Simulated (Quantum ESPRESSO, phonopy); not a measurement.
## BaS: static energy against volume, fitted and tested on a withheld row

System: BaS, 1 Ba and 1 S in the cell, space group Fm-3m. From the study “BaS (Fm-3m): phonons against volume”.

Method: DFT PBE+D3(BJ), scalar-relativistic, plane waves, GBRV ultrasoft pseudopotentials (Quantum ESPRESSO 7.5). Settings shared by all rows: cutoff 40 Ry. The supercell is 7.5 Å across at its narrowest and was not tested against a larger one: only its own wavevectors are exact, and acoustic branches between them, with the entropy at low temperature, can be off.

Computed values, one withheld:

| volume (Å³/atom) | static energy (meV/atom) |
| --- | --- |
| 31.333 | 4.61 |
| 31.817 | ? |
| 32.302 | 0.00 |
| 32.786 | 0.84 |
| 33.271 | 3.56 |
| 33.917 | 9.87 |

Choose a law, fit it, and give the withheld static energy (volume = 31.817 Å³/atom).

**Law.** Energy against volume follows the Birch–Murnaghan form, which is a polynomial in the Eulerian strain: second order (which fixes B′ at 4), a parabola in t = (V/32.786)^(−2/3) − 1. In symbols, E = c0 + c1 t + c2 t², with static energy in meV/atom.

**Fit.** Least squares on 5 rows gives c0 = 0.83622, c1 = -182.043 and c2 = 9939.88.

| volume (Å³/atom) | t | computed | fit | computed − fit |
| --- | --- | --- | --- | --- |
| 31.333 | 0.030681 | 4.61 | 4.608 | 0.002 |
| 32.302 | 0.0099643 | 0.00 | 0.009 | -0.009 |
| 32.786 | 0 | 0.84 | 0.836 | 0.004 |
| 33.271 | -0.0097419 | 3.56 | 3.553 | 0.007 |
| 33.917 | -0.022356 | 9.87 | 9.874 | -0.004 |

The slope vanishes at t = 0.009157, so the minimum lies at V = 32.786 × (1 + t)^(−3/2) = 32.34 Å³/atom. There B = V d²E/dV² = (4/9)(1 + t)² (d²E/dt²) / V = 44.6 GPa.

**Prediction.** At volume = 31.817 Å³/atom, t = 0.020202, so the law predicts 1.215 meV/atom. The computed value is 1.19 meV/atom, 0.025 below the prediction. The row lies between fitted rows, so this is an interpolation. The miss is 4.3 times the rms residual of the fit, 0.006.

Measured cost of this study's runs, whether or not they are used above (PBE+D3(BJ), BaS, cutoff 40 Ry), on shared hosts:

| program | run | atoms | k-mesh | supercell | hardware | runs | wall time |
| --- | --- | --- | --- | --- | --- | --- | --- |
| Quantum ESPRESSO's pw.x | SCF | 2 | 6×6×6 | – | 8 MPI ranks of Intel Xeon at 2.70GHz | 1 | 4.6 s |
| Quantum ESPRESSO's pw.x | cell relaxation | 2 | 8×8×8 | – | 8 MPI ranks of Intel Xeon at 2.70GHz | 1 | 20 s |
| Quantum ESPRESSO's pw.x | SCF | 2 | 8×8×8 | – | 8 MPI ranks of Intel Xeon at 2.70GHz | 6 | 5.6 to 6.8 s each |
| Quantum ESPRESSO's d3hess.x | Hessian of the dispersion term | 2 | 8×8×8 | – | 1 thread of Intel Xeon at 2.70GHz | 6 | 2.1 to 2.4 s each |
| Quantum ESPRESSO's ph.x | phonons by linear response | 2 | 8×8×8 | – | 8 MPI ranks of Intel Xeon at 2.70GHz | 6 | 64 to 82 s each |
| Quantum ESPRESSO's pw.x | SCF | 16 in the unit cell | 3×3×3 | 2×2×2 | 4 MPI ranks of Intel Xeon at 2.70GHz | 7 | 2.3 to 3 min each |

Each time is that of one step. Some steps read the files of earlier runs, which need not all be listed here.

[Hosts, paths, dates, database ids (printed as entryN), source tags and the programs' standing remarks are cut or masked in the printed files.]

[A step with changed settings may run another functional than the one named; its input shows which.]
